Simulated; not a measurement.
# N_F in MgF2 (P4_2/mnm): charge-transition levels and formation energies

Aim: at which Fermi levels does N_F in MgF2 (P4_2/mnm) change its charge? The model is a cell of 72 host atoms with 1 F taken out and 1 N put in.

Method: place-levels on PBEsol runs: charge-transition levels and formation energies with image-charge correction and potential alignment at the atomic sites; PAW set soft_1.

## 1. The structure

The cell holds 72 atoms: 24 Mg, 47 F and 1 N. Cell: a = 9.279 Å, b = 9.279 Å, c = 9.191 Å, α = 90.0°, β = 90.0°, γ = 90.0°. It derives from MgF2 (space group P4_2/mnm). Nearest the centre at fractional (0.402, 0.598, 0.500): N28 at 0.00 Å, Mg25 at 1.99 Å, Mg62 at 2.00 Å, Mg68 at 2.00 Å, F48 at 2.58 Å, F29 at 2.82 Å, F15 at 2.82 Å, F35 at 2.82 Å.

The host's dielectric constants go in as inputs: (2.03, 2.03, 2.06) for the electrons alone, (5.73, 5.73, 4.84) with the ions, from a response run on this crystal (DFPT, PBEsol) at that run's own cell.

The cell's shortest repeat is 9.2 Å.

## 2. The runs of each charge state

Levels follow from differences of total energies between charge states, each relaxed by itself.

Random displacements of about 0.05 Å break the site symmetry at the start, so that the relaxation can reach a distorted minimum if there is one. Forces are taken at one point at (¼, ¼, ¼). The cell holds 2 electrons more than the neutral one, with a uniform background that keeps it neutral on the whole.

The sampling was tested on the host first: at the k-points planned (1x1x1 shifted 0.25 0.25 0.25) its energy lies 0.000 eV an atom from the dense-mesh value, under the bound of 0.02 eV set for this test; that bounds the host's error, not the defect's.

One of the inputs; charge, spin and start change from state to state.

Input file qm2.relax/input.yaml:

```yaml
crystal:
  lattice:
    - [9.27873723, 0.0, 0.0]
    - [0.0, 9.27873723, 0.0]
    - [0.0, 0.0, 9.19092355]
  atoms:
    - { symbol: Mg, position: [0.25, 0.25, 0.16666667] }
    - { symbol: Mg, position: [0.0, 0.0, 0.0] }
    - { symbol: F, position: [0.34826869, 0.34826869, 0.0] }
    - { symbol: F, position: [0.40173131, 0.09826869, 0.16666667] }
    - { symbol: F, position: [0.15173131, 0.15173131, 0.0] }
    - { symbol: F, position: [0.09826869, 0.40173131, 0.16666667] }
    - { symbol: Mg, position: [0.25, 0.25, 0.5] }
    - { symbol: Mg, position: [0.0, 0.0, 0.33333333] }
    - { symbol: F, position: [0.34826869, 0.34826869, 0.33333333] }
    - { symbol: F, position: [0.40173131, 0.09826869, 0.5] }
    - { symbol: F, position: [0.15173131, 0.15173131, 0.33333333] }
    - { symbol: F, position: [0.09826869, 0.40173131, 0.5] }
    - { symbol: Mg, position: [0.25, 0.25, 0.83333333] }
    - { symbol: Mg, position: [0.0, 0.0, 0.66666667] }
    - { symbol: F, position: [0.34826869, 0.34826869, 0.66666667] }
    - { symbol: F, position: [0.40173131, 0.09826869, 0.83333333] }
    - { symbol: F, position: [0.15173131, 0.15173131, 0.66666667] }
    - { symbol: F, position: [0.09826869, 0.40173131, 0.83333333] }
    - { symbol: Mg, position: [0.25, 0.75, 0.16666667] }
    - { symbol: Mg, position: [0.0, 0.5, 0.0] }
    - { symbol: F, position: [0.34826869, 0.84826869, 0.0] }
    - { symbol: F, position: [0.40173131, 0.59826869, 0.16666667] }
    - { symbol: F, position: [0.15173131, 0.65173131, 0.0] }
    - { symbol: F, position: [0.09826869, 0.90173131, 0.16666667] }
    - { symbol: Mg, position: [0.25, 0.75, 0.5] }
    - { symbol: Mg, position: [0.0, 0.5, 0.33333333] }
    - { symbol: F, position: [0.34826869, 0.84826869, 0.33333333] }
    - { symbol: "N", position: [0.40173131, 0.59826869, 0.5] }
    - { symbol: F, position: [0.15173131, 0.65173131, 0.33333333] }
    - { symbol: F, position: [0.09826869, 0.90173131, 0.5] }
    - { symbol: Mg, position: [0.25, 0.75, 0.83333333] }
    - { symbol: Mg, position: [0.0, 0.5, 0.66666667] }
    - { symbol: F, position: [0.34826869, 0.84826869, 0.66666667] }
    - { symbol: F, position: [0.40173131, 0.59826869, 0.83333333] }
    - { symbol: F, position: [0.15173131, 0.65173131, 0.66666667] }
    - { symbol: F, position: [0.09826869, 0.90173131, 0.83333333] }
    - { symbol: Mg, position: [0.75, 0.25, 0.16666667] }
    - { symbol: Mg, position: [0.5, 0.0, 0.0] }
    - { symbol: F, position: [0.84826869, 0.34826869, 0.0] }
    - { symbol: F, position: [0.90173131, 0.09826869, 0.16666667] }
    - { symbol: F, position: [0.65173131, 0.15173131, 0.0] }
    - { symbol: F, position: [0.59826869, 0.40173131, 0.16666667] }
    - { symbol: Mg, position: [0.75, 0.25, 0.5] }
    - { symbol: Mg, position: [0.5, 0.0, 0.33333333] }
    - { symbol: F, position: [0.84826869, 0.34826869, 0.33333333] }
    - { symbol: F, position: [0.90173131, 0.09826869, 0.5] }
    - { symbol: F, position: [0.65173131, 0.15173131, 0.33333333] }
[... 1 line left out ...]
    - { symbol: Mg, position: [0.75, 0.25, 0.83333333] }
    - { symbol: Mg, position: [0.5, 0.0, 0.66666667] }
[... 4 lines left out ...]
    - { symbol: Mg, position: [0.75, 0.75, 0.16666667] }
    - { symbol: Mg, position: [0.5, 0.5, 0.0] }
[... 4 lines left out ...]
    - { symbol: Mg, position: [0.75, 0.75, 0.5] }
    - { symbol: Mg, position: [0.5, 0.5, 0.33333333] }
[... 4 lines left out ...]
    - { symbol: Mg, position: [0.75, 0.75, 0.83333333] }
    - { symbol: Mg, position: [0.5, 0.5, 0.66666667] }
    - { symbol: F, position: [0.84826869, 0.84826869, 0.66666667] }
    - { symbol: F, position: [0.90173131, 0.59826869, 0.83333333] }
    - { symbol: F, position: [0.65173131, 0.65173131, 0.66666667] }
    - { symbol: F, position: [0.59826869, 0.90173131, 0.83333333] }
  host:
    repeats: [2, 2, 3]
    atoms:
      - { symbol: Mg, position: [0.5, 0.5, 0.5] }
      - { symbol: Mg, position: [0.0, 0.0, 0.0] }
      - { symbol: F, position: [0.69653738, 0.69653738, 0.0] }
      - { symbol: F, position: [0.80346262, 0.19653738, 0.5] }
      - { symbol: F, position: [0.30346262, 0.30346262, 0.0] }
      - { symbol: F, position: [0.19653738, 0.80346262, 0.5] }
total_charge: -2
basis:
  ecutwfc: 420
  xc_grid: 2
hamiltonian:
  xc: pbesol
  pseudopotentials: { kind: paw, paw: { folder: soft_1 }, xc_functional: pbe }
kpoints:
  mp_grid: { grid: [1, 1, 1], shift: [0.25, 0.25, 0.25] }
scf:
  occupations: { method: fixed }
  max_iter: 60
output:
  forces: true
  charged_corrections:
    epsilon: [2.03, 2.03, 2.06]
    static_epsilon: [5.73, 5.73, 4.84]
    defect_position: [0.401731, 0.598269, 0.5]
relax:
  f_tol: 0.02
  max_steps: 80
  random_displacement: { amplitude: 0.05, seed: 4772 }
checkpoint:
  write: "../qm2.relax.run"
  compress: false
  write_wavefunctions: true
  write_every: 100000
```

Run with:

```
$ dft run input.yaml --threads 4 --pin off --max-ram 15073MiB --backend cpu --events-out ev --progress --plain --runs-dir out
```

The relaxed structure is kept and the sampling changed to a 2×2×2 shifted mesh.

The run of this state that the levels use, under PBEsol:

Input file qm2.point/input.yaml:

```yaml
crystal:
  checkpoint: "../qm2.relax.run"
  host: checkpoint
total_charge: -2
basis:
  ecutwfc: 420
  xc_grid: 2
hamiltonian:
  xc: pbesol
  pseudopotentials: { kind: paw, paw: { folder: soft_1 }, xc_functional: pbe }
kpoints:
  mp_grid: { grid: [2, 2, 2], shift: [0.5, 0.5, 0.5] }
scf:
  occupations: { method: fermi_dirac, width: 0.01 }
  max_iter: 60
output:
  forces: true
  eigenvalues: true
  charged_corrections:
    epsilon: [2.03, 2.03, 2.06]
    static_epsilon: [5.73, 5.73, 4.84]
    defect_position: [0.401731, 0.598269, 0.5]
  eigenstates: { localisation: true }
  populations: true
checkpoint:
  read: "../qm2.relax.run"
  write: "../qm2.point.run"
  compress: false
  write_wavefunctions: false
  write_every: 100000
```

Relaxations under PBEsol at one point at (¼, ¼, ¼); times on 4 threads of Arm Neoverse V1, shared host:

```tsv
charge	moment (μB)	occupations	outcome	steps	largest displacement against the far atoms (Å)	time
−2	0	fixed	converged	20	1.03	3.8 min
−1	1	fixed	converged	5	0.17	2.4 min
0	0	fixed	not converged	-	-	52 s
0	0	fermi-dirac	converged	4	0.12	79 s
0	2	fixed	converged	5	0.16	2.8 min
+1	1	fixed	not converged	-	-	2.5 min
+1	1	fermi-dirac	converged	12	0.56	15 min
+1	3	fixed	converged	8	0.62	3.6 min
```

Single points under PBEsol at a 2×2×2 shifted mesh; times on 4 threads of Arm Neoverse V1, shared host:

```tsv
charge	moment (μB)	occupations	outcome	time
−2	0	fermi-dirac	converged	76 s
−1	1	fermi-dirac	converged	3.3 min
0	0	fermi-dirac	converged	1.8 min
0	2	fermi-dirac	converged	3 min
+1	1	fermi-dirac	converged	5.6 min
+1	3	fermi-dirac	converged	3.1 min
```

Distances (Å) from N28 to the nearest atoms after relaxation with PBEsol:

```tsv
charge	moment (μB)	1.	2.	3.	4.	5.	6.
−2	0	Mg 1.94	Mg 1.96	Mg 1.96	Mg 2.03	F 2.74	F 2.77
−1	1	Mg 1.96	Mg 1.99	Mg 1.99	F 2.75	F 2.92	F 2.92
0	0	Mg 2.05	Mg 2.10	Mg 2.10	F 2.72	F 2.84	F 2.84
0	2	Mg 2.03	Mg 2.16	Mg 2.16	F 2.79	F 2.82	F 2.82
+1	1	Mg 2.25	Mg 2.33	Mg 2.34	F 2.45	F 2.47	F 2.56
+1	3	Mg 2.28	Mg 2.38	Mg 2.38	F 2.48	F 2.48	F 2.51
```

## 3. place-levels, PBEsol

A charged cell interacts with its images and the background, and its potential has another zero than the host's. place-levels removes the first by a point-charge model, screened by the static dielectric constant since the ions have relaxed around the charge, and the second by comparing potentials at atoms far from the defect.

The host is a run of the defect-free crystal in the same cutoffs, grids and k-points, so that basis and sampling errors cancel in part in the differences. Its band edges come from a run of the primitive cell that searches the zone for them. The host is run in a cell of 18 atoms on a matching mesh. Chemical potentials are energies per atom of F (F2 molecule) and N (N2 molecule), run with the same functional and cutoff.

Input file levels.point.yaml:

```yaml
host:
  run: host.point.run
  levels_from: { run: edges.point.run }
states: [qm2.point.run, qm1_M1.point.run, q0.point.run, q0_M2.point.run, qp1_M1.point.run, qp1_M3.point.run]
geometry_from:
  qm2.point.run: qm2.relax.run
  qm1_M1.point.run: qm1_M1.relax.run
  q0.point.run: q0.relax_smeared.run
  q0_M2.point.run: q0_M2.relax.run
  qp1_M1.point.run: qp1_M1.relax_smeared.run
  qp1_M3.point.run: qp1_M3.relax.run
  host.point.run: host.relax.run
chemical_potentials:
  F:
    energy: -797.650638
    dataset: "<sha256 of the dataset>"
  "N":
    energy: -378.476431
    dataset: "<sha256 of the dataset>"
epsilon: [2.03, 2.03, 2.06]
static_epsilon: [5.73, 5.73, 4.84]
vertical:
  - { from: qm2.point.run, to: qm2.point_neutral.run }
  - { from: qm1_M1.point.run, to: qm1_M1.point_neutral.run }
  - { from: qp1_M1.point.run, to: qp1_M1.point_neutral.run }
```

Run with:

```
$ dft place-levels levels.point.yaml -- --threads 4 --pin off --max-ram 15073MiB
```

Numbers of over 12 decimals in the logs are rounded to 6 here.

The program printed:

```text
[... repeated set-up lines and file paths are left out, and long positions are rounded to six places ...]
(+1/0) 1.688 eV above the valence edge, 5.199 eV under the conduction edge
(0/-1) 4.307 eV above the valence edge, 2.580 eV under the conduction edge
(-1/-2) 6.024 eV above the valence edge, 0.864 eV under the conduction edge
formation energy of charge +1: +6.969 eV with the Fermi level at the valence edge
formation energy of charge 0: +8.657 eV with the Fermi level at the valence edge
formation energy of charge -1: +12.964 eV with the Fermi level at the valence edge
formation energy of charge -2: +18.988 eV with the Fermi level at the valence edge
vertical -2 to 0: no energy, since no alignment is typed
  the change from vertical[0].from (qm2.point.run) to vertical[0].to (qm2.point_neutral.run): by its potential at epsilon [2.03, 2.03, 2.06] it stands at 0.351 0.540 0.500, with an rms radius of about 2.7 Å (1.5 1.7 1.5 Å across the planes of the cell's [...]
vertical -1 to 0: no energy, since no alignment is typed
  the change from vertical[1].from (qm1_M1.point.run) to vertical[1].to (qm1_M1.point_neutral.run): by its potential at epsilon [2.03, 2.03, 2.06] it stands at 0.396 0.605 0.500, with an rms radius of about 1.6 Å (0.9 0.9 0.9 Å across the planes of the cell's [...]
vertical +1 to 0: no energy, since no alignment is typed
  the change from vertical[2].from (qp1_M1.point.run) to vertical[2].to (qp1_M1.point_neutral.run): by its potential at epsilon [2.03, 2.03, 2.06] it stands at 0.350 0.557 0.501, with an rms radius of about 1.7 Å (0.9 1.0 1.0 Å across the planes of the cell's [...]
[...]
of states[3] (q0_M2.point.run): its displacements don't fall off away from the defect: farther atoms stand 0.017 Å off the host's places. [...]
  of states[1] (qm1_M1.point.run): its displacements don't fall off away from the defect: farther atoms stand 0.012 Å off the host's places. [...]
  of states[0] (qm2.point.run): it parts from the run at its places by a charge that spreads by about 1.7 Å along one vector (1.6 Å or more is wide), by its potential at epsilon [2.03, 2.03, 2.06], taken for that of held ions (one typed too small widens it), [...]
  of states[4] (qp1_M1.point.run): its displacements don't fall off away from the defect: farther atoms stand 0.043 Å off the host's places. [...]
  of states[2] (q0.point.run): its displacements don't fall off away from the defect: farther atoms stand 0.017 Å off the host's places. [...]
  of vertical[0].from (qm2.point.run): its displacements don't fall off away from the defect: farther atoms stand 0.061 Å off the host's places. [...]
  vertical[0].to (qm2.point_neutral.run): levels filled in part (TS 0.032 eV): its energy is of no whole electron's
  of vertical[0].to (qm2.point_neutral.run): its displacements don't fall off away from the defect: farther atoms stand 0.061 Å off the host's places. [...]
  of vertical[1].from (qm1_M1.point.run): its displacements don't fall off away from the defect: farther atoms stand 0.012 Å off the host's places. [...]
  vertical[1].to (qm1_M1.point_neutral.run): levels filled in part (TS 0.014 eV): its energy is of no whole electron's
  of vertical[1].to (qm1_M1.point_neutral.run): its displacements don't fall off away from the defect: farther atoms stand 0.012 Å off the host's places. [...]
  of vertical[2].from (qp1_M1.point.run): its displacements don't fall off away from the defect: farther atoms stand 0.043 Å off the host's places. [...]
  vertical[2].to (qp1_M1.point_neutral.run): levels filled in part (TS 0.031 eV): its energy is of no whole electron's
  of vertical[2].to (qp1_M1.point_neutral.run): its displacements don't fall off away from the defect: farther atoms stand 0.043 Å off the host's places. [...]
```

Run time: 0.65 s. Hardware: 4 threads of Arm Neoverse V1, shared host.

Levels between the charges placed, in eV above the valence top:

```tsv
	gap (eV)	(+1/0)	(0/−1)	(−1/−2)
PBEsol	6.89	1.69	4.31	6.02
```

Corrections by state:

```tsv
charge	moment (μB)	image terms and alignment (eV)	band filling (eV)	ε used	over the lowest of its charge, as the program ranks them, band filling apart (eV)
+1	3.0	0.406	-	principal values (4.84, 5.73, 5.73)	0.000
0	2.0	0.000	-	-	0.000
−1	1.0	0.395	-	principal values (4.84, 5.73, 5.73)	0.000
−2	0.0	1.267	-	principal values (4.84, 5.73, 5.73)	0.000
+1	1.0	0.395	-	principal values (4.84, 5.73, 5.73)	0.977
0	0.0	0.000	-	-	1.193
```

The charged structures listed were also run neutral, and place-levels reads from each pair, by the potential or the spins, how wide the charge is by which they differ; that can be the carrier of either run.

```tsv
charge	rms radius (Å)	spread where it is widest against the cell (Å)	wide from (Å)	reading
−1	1.6	0.95	1.59	narrow
−2	2.7	1.68	1.61	wide
```

The neutral runs of these pairs need not share the spin of the lowest neutral state, and very wide values only mean spread over the cell.

From the program's caveats on the states, each cut to its opening words:

- charge +1 (3 μB): how wide its charge is, is not read beside other atoms or cores, and a band state would take no correction
- charge +1 (3 μB): its displacements don't fall off away from the defect: farther atoms stand 0.048 Å off the host's places
- charge +1 (3 μB), 0 (2 μB), −1 (1 μB): flagged: stability check not made
- charge 0 (2 μB), 0: its displacements don't fall off away from the defect: farther atoms stand 0.017 Å off the host's places
- charge −1 (1 μB): its displacements don't fall off away from the defect: farther atoms stand 0.012 Å off the host's places
- charge −2: it parts from the run at its places by a charge that spreads by about 1.7 Å along one vector (1.6 Å or more is wide), by its potential at epsilon [2.03, 2.03, [...]
- charge −2: its alignment with the host at atomic sites is doubtful: the mean over the far sites moves by +0.1258 eV from their farther parts to their nearer, more than [...]
- charge −2: the far atoms show a dipole or second moment of the defect's charge, for which the correction takes or leaves out 0.199 eV: further moments aren't read, and [...]
- charge −2: its displacements don't fall off away from the defect: farther atoms stand 0.061 Å off the host's places
- charge +1 (1 μB): its displacements don't fall off away from the defect: farther atoms stand 0.043 Å off the host's places

The host's formation energy from the elements is -3.531 eV per atom; it sets how far the chemical potentials can move.

Limit set by the element alone; other compounds of these elements are not counted. Chemical potentials from the elements' reference states: F 0.00 eV, Mg -10.59 eV, N 0.00 eV. Formation energies (F-rich), with the Fermi level at the valence top and at the conduction bottom (gap 6.89 eV):

```tsv
charge	at valence top (eV)	at conduction bottom (eV)	correction included (eV)
+1	6.97	13.86	0.41
0	8.66	8.66	0.00
−1	12.96	6.08	0.39
−2	18.99	5.21	1.27
```

```json
{"Fermi level (eV)": "0.00", "lowest formation energy (eV)": "6.97"}
{"Fermi level (eV)": "0.63", "lowest formation energy (eV)": "7.59"}
{"Fermi level (eV)": "1.25", "lowest formation energy (eV)": "8.22"}
{"Fermi level (eV)": "1.88", "lowest formation energy (eV)": "8.66"}
{"Fermi level (eV)": "2.50", "lowest formation energy (eV)": "8.66"}
{"Fermi level (eV)": "3.13", "lowest formation energy (eV)": "8.66"}
{"Fermi level (eV)": "3.76", "lowest formation energy (eV)": "8.66"}
{"Fermi level (eV)": "4.38", "lowest formation energy (eV)": "8.58"}
{"Fermi level (eV)": "5.01", "lowest formation energy (eV)": "7.95"}
{"Fermi level (eV)": "5.64", "lowest formation energy (eV)": "7.33"}
{"Fermi level (eV)": "6.26", "lowest formation energy (eV)": "6.46"}
{"Fermi level (eV)": "6.89", "lowest formation energy (eV)": "5.21"}
```

Limit set by the element alone; other compounds of these elements are not counted. Chemical potentials from the elements' reference states: Mg 0.00 eV, F -5.30 eV, N 0.00 eV. Formation energies (Mg-rich), with the Fermi level at the valence top and at the conduction bottom (gap 6.89 eV):

```tsv
charge	at valence top (eV)	at conduction bottom (eV)	correction included (eV)
+1	1.67	8.56	0.41
0	3.36	3.36	0.00
−1	7.67	0.78	0.39
−2	13.69	-0.08	1.27
```

| Fermi level (eV) | lowest formation energy (eV) |
| --- | --- |
| 0.00 | 1.67 |
| 0.63 | 2.30 |
| 1.25 | 2.92 |
| 1.88 | 3.36 |
| 2.50 | 3.36 |
| 3.13 | 3.36 |
| 3.76 | 3.36 |
| 4.38 | 3.28 |
| 5.01 | 2.66 |
| 5.64 | 2.03 |
| 6.26 | 1.17 |
| 6.89 | -0.08 |

## 4. What came out

| Quantity | Value |
| --- | --- |
| gap of the host | 6.89 eV (PBEsol) |
| level (plus 1/0) | 1.69 eV above the valence top |
| level (0/minus 1) | 4.31 eV above the valence top |
| level (minus 1/minus 2) | 6.02 eV above the valence top |
| lowest of the charges placed, just above the valence top (0.02 eV) | +1 |
| lowest of the charges placed, just below the conduction bottom (0.02 eV) | −2 |
| lowest formation energy at mid-gap of the charges run, F-rich | 8.66 eV |
| lowest formation energy at mid-gap of the charges run, Mg-rich | 3.36 eV |

**Reading.** Of the charges placed (−2, −1, 0 and +1), the lowest changes at 1.69 eV (+1/0), 4.31 eV (0/−1) and 6.02 eV (−1/−2) above the valence top, in a gap of 6.89 eV. (−1/−2) lies nearer to a band edge than the share of the finite-size correction in it (0.87 eV), and that correction holds for a localised charge alone. Charges above +1 and below −2 were not placed, so these runs say nothing of levels that involve them. States placed: +1 at 3 μB and 1 μB; 0 at 2 μB and 0 μB; −1 at 1 μB; −2 at 0 μB. Other spin states or structures, where not listed, weren't placed. N is taken at its element; compounds, which aren't counted here, bound the chemical potentials and would shift these formation energies. The program doubts the alignment of potentials for at least one state, a sign that the cell is small. Limits: PBEsol makes the gap too small and tends to spread out bound carriers; where a gas molecule sets a chemical potential or the host's formation energy, its binding is uncorrected.

[Logs are printed without paths, hosts, clocks, repeated set-up lines and the standing remarks that a program may print on its own settings, such as how far it seeks lower states.]

[Hosts, paths, dates, database ids (printed as entryN), source tags and the programs' standing remarks are cut or masked in the printed files.]

[Where a table of states has a column of steps, it counts the stored structures, which are thinned; the runs took as many ionic steps or more.]

[A defect's name tells the site on which it was built; relaxed atoms can leave that site.]

[For some hosts the program warned that the k-mesh of the response run may be too coarse for force constants and the static dielectric constant; such warnings are not shown here.]
